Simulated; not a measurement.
# Thermal amplitudes and Debye–Waller factors of Y and Hg in YHg at 300 K from their self force constants

I want starting values for the displacement parameters in a diffraction refinement of YHg, and a check by hand on amplitudes summed from a full phonon calculation. The crystal has the CsCl structure. Both sites are cubic, so one mean-square amplitude per atom, taken along any Cartesian direction, is enough. My question is how much of it follows from a single number per atom: the force that pulls it back when it alone is displaced.

## From a force constant to an amplitude

A harmonic oscillator of mass $M$ and frequency $\omega$ has $\langle u^2\rangle=(\hbar/2M\omega)\coth(\hbar\omega/2k_BT)$. In a crystal I average this over the modes, weighting each by the atom's share in it:

$$U\equiv\langle u^2\rangle=\frac{\hbar}{2M}\left\langle\frac{\coth(\hbar\omega/2k_BT)}{\omega}\right\rangle .$$

The same weights turn the dynamical matrix back into its diagonal element, so the self force constant obeys $\Phi=M\langle\omega^2\rangle$ exactly. It fixes the second moment of the spectrum but not its shape, which I have to assume.

**Einstein.** I hold all neighbours fixed, which puts the whole spectrum at $\omega_E^2=\Phi/M$. The averaged function is convex in $\omega^2$, so any spread of frequencies with the same second moment raises $U$. The Einstein value is therefore a lower bound on the harmonic amplitude.

**Debye.** Neighbours do yield, and in long acoustic waves they move along with the atom. To allow for this I take a spectrum $3\omega^2/\omega_D^3$ up to $\omega_D$. Its second moment is $\tfrac35\omega_D^2$, hence $\omega_D^2=\tfrac53\,\Phi/M$. With $\Theta_D=\hbar\omega_D/k_B$ and $x=\Theta_D/T$, the integral gives

$$U_D=\frac{3\hbar^2T}{Mk_B\Theta_D^2}\left[\phi(x)+\frac x4\right],\qquad \phi(x)=\frac1x\int_0^x\frac{t\,dt}{e^t-1}.$$

For small $x$ the bracket is $1+x^2/36-x^4/3600+\dots$

In the classical limit $U=k_BT\langle\omega^{-2}\rangle/M$. This is $k_BT/\Phi$ for Einstein and, since $\langle\omega^{-2}\rangle=3/\omega_D^2$, $\tfrac95\,k_BT/\Phi$ for Debye. The mass drops out.

## Inputs

| quantity | symbol | value | unit | origin |
| --- | --- | --- | --- | --- |
| temperature | $T$ | 300 | K | chosen condition |
| sin θ/λ of a reflection | $\sin\theta/\lambda$ | 0.5 | 1/Å | chosen condition |
| shortest interatomic distance | $d$ | 3.175 | Å | computed [1] |
| highest frequency of the computed spectrum | $\tilde\nu_{\max}$ | 153.4 | cm⁻¹ | computed [1] |
| geometric mean frequency of the spectrum | $\tilde\nu_{\log}$ | 73.40 | cm⁻¹ | computed [1] |
| mass of Hg | $M_{\rm Hg}$ | 200.59 | u | tabulated atomic mass (natural abundance) |
| self force constant of Hg, a third of the trace | $\Phi_{\rm Hg}$ | 2.549 | eV/Å² | computed [1] |
| mass of Y | $M_{\rm Y}$ | 88.906 | u | tabulated atomic mass (natural abundance) |
| self force constant of Y, a third of the trace | $\Phi_{\rm Y}$ | 4.501 | eV/Å² | computed [1] |

[1] Computed: unnamed code, DFT PBEsol, scalar-relativistic, plane waves, PAW; PAW set soft_1.

Constants: $\hbar$ = 1.0546×10⁻³⁴ J s; $k_B$ = 1.3806×10⁻²³ J/K; $u$ = 1.6605×10⁻²⁷ kg; $e$ = 1.6022×10⁻¹⁹ C.

The runs behind the computed values (settings):

| task | program | k mesh | q mesh or supercell | cutoff | occupations | volume an atom (Å³) | gap on the mesh (eV) |
| --- | --- | --- | --- | --- | --- | --- | --- |
| phonons by linear response | unnamed code | 12×12×12 | 4×4×4 | 420 eV | methfessel-paxton 0.2 eV | 24.632 | none |

At 300 K, $k_BT$ corresponds to roughly 210 cm⁻¹, above the highest computed frequency of 153.4 cm⁻¹. I therefore expect quantum corrections of only a few per cent, and the more softly held atom should move more, whatever its mass.

## Mercury

One eV/Å² is $1.6022\times10^{-19}\times10^{20}$ N/m, so $\Phi_{\rm Hg}=40.84$ N/m. The mass is $200.59\times1.6605\times10^{-27}=3.331\times10^{-25}$ kg.

$$\Theta_E=\frac{\hbar}{k_B}\sqrt{\frac{\Phi}{M}}=7.639\times10^{-12}\sqrt{\frac{40.84}{3.331\times10^{-25}}}=84.58\ \text{K}$$

With $2Mk_B\Theta_E=7.779\times10^{-46}$ in SI units and $\coth(84.58/600)=7.141$,

$$U_E=\frac{(1.0546\times10^{-34})^2}{7.779\times10^{-46}}\times7.141\times10^{20}=0.0102\ \text{Å}^2,$$

where $10^{20}$ converts m² to Å².

For the Debye shape, $x=\sqrt{5/3}\times84.58/300=0.3640$ and the bracket is 1.004. Since $\Theta_D=xT$, the denominator $Mk_B\Theta_D^2/T$ equals $Mk_BTx^2=1.828\times10^{-46}$:

$$U_D=\frac{3\,(1.0546\times10^{-34})^2}{1.828\times10^{-46}}\times1.004\times10^{20}=0.0183\ \text{Å}^2 .$$

The ratio of the two amplitudes is about 1.8, close to the classical factor 9/5.

## Yttrium

Here $\Phi_{\rm Y}=72.12$ N/m and $M=1.476\times10^{-25}$ kg.

$$\Theta_E=7.639\times10^{-12}\sqrt{\frac{72.12}{1.476\times10^{-25}}}=168.8\ \text{K}$$

With $2Mk_B\Theta_E=6.881\times10^{-46}$ and $\coth(168.8/600)=3.648$,

$$U_E=\frac{(1.0546\times10^{-34})^2}{6.881\times10^{-46}}\times3.648\times10^{20}=0.00590\ \text{Å}^2 .$$

For Debye, $x=\sqrt{5/3}\times168.8/300=0.7264$, the bracket is 1.015 and $Mk_BTx^2=3.226\times10^{-46}$:

$$U_D=\frac{3\,(1.0546\times10^{-34})^2}{3.226\times10^{-46}}\times1.015\times10^{20}=0.0105\ \text{Å}^2 .$$

## What diffraction sees

An atom's scattering amplitude is damped by $\exp[-B(\sin\theta/\lambda)^2]$ with $B=8\pi^2U$. For mercury in the Debye picture,

$$B=8\pi^2\times0.0183=1.44\ \text{Å}^2 .$$

For yttrium the same factor gives roughly 0.8 Å². At $\sin\theta/\lambda=0.5$ Å⁻¹ the amplitude factors are then about 0.7 for Hg and 0.8 for Y. If every atom moved like mercury, the intensity would fall by

$$e^{-2W}=\exp(-2\times1.44\times0.5^2)=0.487 .$$

In the real crystal the two damped amplitudes add or subtract, depending on the reflection, before squaring.

Mercury's three-dimensional amplitude, as a fraction of the shortest interatomic distance, is

$$\frac{\sqrt{3U_D}}{d}=\frac{\sqrt{3\times0.0183}}{3.175}=0.074 .$$

That is small enough for a harmonic start, though I would expect some anharmonicity in a measurement.

| step | symbol | value | unit |
| --- | --- | --- | --- |
| Einstein temperature of Hg | $\Theta_E(Hg)$ | 84.58 | K |
| Einstein amplitude of Hg | $U_E(Hg)$ | 0.0102 | Å² |
| reduced Debye temperature of Hg | $x(Hg)$ | 0.3640 | – |
| φ(x) + x/4 by its series | $\phi+x/4$ | 1.004 | – |
| Debye amplitude of Hg | $U_D(Hg)$ | 0.0183 | Å² |
| Einstein temperature of Y | $\Theta_E(Y)$ | 168.8 | K |
| Einstein amplitude of Y | $U_E(Y)$ | 0.00590 | Å² |
| reduced Debye temperature of Y | $x(Y)$ | 0.7264 | – |
| φ(x) + x/4 by its series | $\phi+x/4$ | 1.015 | – |
| Debye amplitude of Y | $U_D(Y)$ | 0.0105 | Å² |
| B factor of Hg, Debye estimate | $B$ | 1.44 | Å² |
| damping of the intensity if all atoms had this B | $e^{-2W}$ | 0.487 | – |
| root-mean-square amplitude in three dimensions over the shortest distance | $\sqrt{3U}/d$ | 0.074 | – |

## Against the full spectrum

The reference is the harmonic sum over the full computed spectrum at the static volume, so it tests the assumed shapes and not the force constants. An error in $\Phi$ passes into the amplitude almost as $1/\Phi$: a force constant 10 % too stiff makes $U$ about 10 % too small.

| quantity | estimate | reference | unit | estimate less reference |
| --- | --- | --- | --- | --- |
| Einstein amplitude of Hg, against the sum over the full harmonic spectrum (a third of the trace of U) | 0.0102 | 0.0179 (a) | Å² | −0.00770 (−43 %) |
| Debye amplitude of Hg, against the same | 0.0183 | 0.0179 (a) | Å² | +4.0×10⁻⁴ (+2.2 %) |
| Einstein amplitude of Y, against the sum over the full harmonic spectrum (a third of the trace of U) | 0.00590 | 0.0119 (a) | Å² | −0.00600 (−50 %) |
| Debye amplitude of Y, against the same | 0.0105 | 0.0119 (a) | Å² | −0.00140 (−11.8 %) |

(a) Full calculation, as in [1].

The Einstein values are low by 43 % and 50 %. Fixed neighbours thus cost about half the amplitude.

For mercury the Debye value agrees with the reference. The 2.2 % excess is no larger than the doubt in the sum itself, whose finite mesh misses part of the longest waves. In a Debye spectrum every equal interval of frequency adds equally to the classical amplitude, so losing the lowest 2 % of the range already costs 2 %.

For yttrium the Debye value is 12 % low, and the mesh cannot be the reason, because the missing waves would raise the reference further. The cause lies in the assumed shape, which gives the acoustic branches too little weight. In long waves, neighbouring Y and Hg atoms move by the same amount, so each frequency interval must add equally to both amplitudes. My Debye spectra add $3k_BT/(M\omega_D^3)$ per unit frequency, which varies as $M^{1/2}\Phi^{-3/2}$. Yttrium is both lighter and more stiffly held, so it is given less than mercury. The two spectra cannot both be right at the low end. The full calculation shows that neither is: the long waves give yttrium more than its Debye spectrum does, and mercury less. Mercury's good agreement therefore rests partly on a cancellation, with too much weight in the longest waves and too little in the rest of the acoustic branches. Yttrium is given too little in both, and most of its shortfall comes from the shorter acoustic waves.

So one force constant per atom gives by itself only a lower bound, about half the harmonic amplitude. With a Debye shape added, it comes within about 2 % of the full sum for mercury and 12 % for yttrium.

For the refinement I would start mercury at 1.44 Å² and yttrium nearer 0.9 Å², the latter following the full sum. Mercury, though more than twice as heavy, moves more because its cage is softer. Thermal expansion, anharmonicity and static disorder should push measured values higher.

## Where the estimate holds

The estimate serves from roughly 100 K upwards, as long as the force constants stay near their static values; $U$ then grows almost linearly with temperature. On further cooling, zero-point motion takes over and the full integral must replace the short series. The remaining thermal part then depends on the sound velocities, which $\Phi$ alone does not fix. On strong heating, expansion and anharmonic softening make $U$ rise faster than linearly.

The crystal must also be large and well ordered. In very small grains, surface atoms with fewer neighbours are held more softly, and the grain size cuts off the longest waves. With vacancies or exchanged atoms, static displacements add a part to $U$ that does not vanish on cooling.

Measured cost of this study's runs, whether or not they are used above (PBEsol, YHg, 2 atoms, k-mesh 12×12×12, cutoff 420 eV), all on 4 threads of Arm Neoverse V1, shared host:

| run | q-mesh | runs | wall time |
| --- | --- | --- | --- |
| cell relaxation | – | 2 | 3 to 5.5 s each |
| DFPT phonons | 4×4×4 | 1 | 7.6 min |

[Starting structures of one or more of these runs were taken from the Crystallography Open Database.]
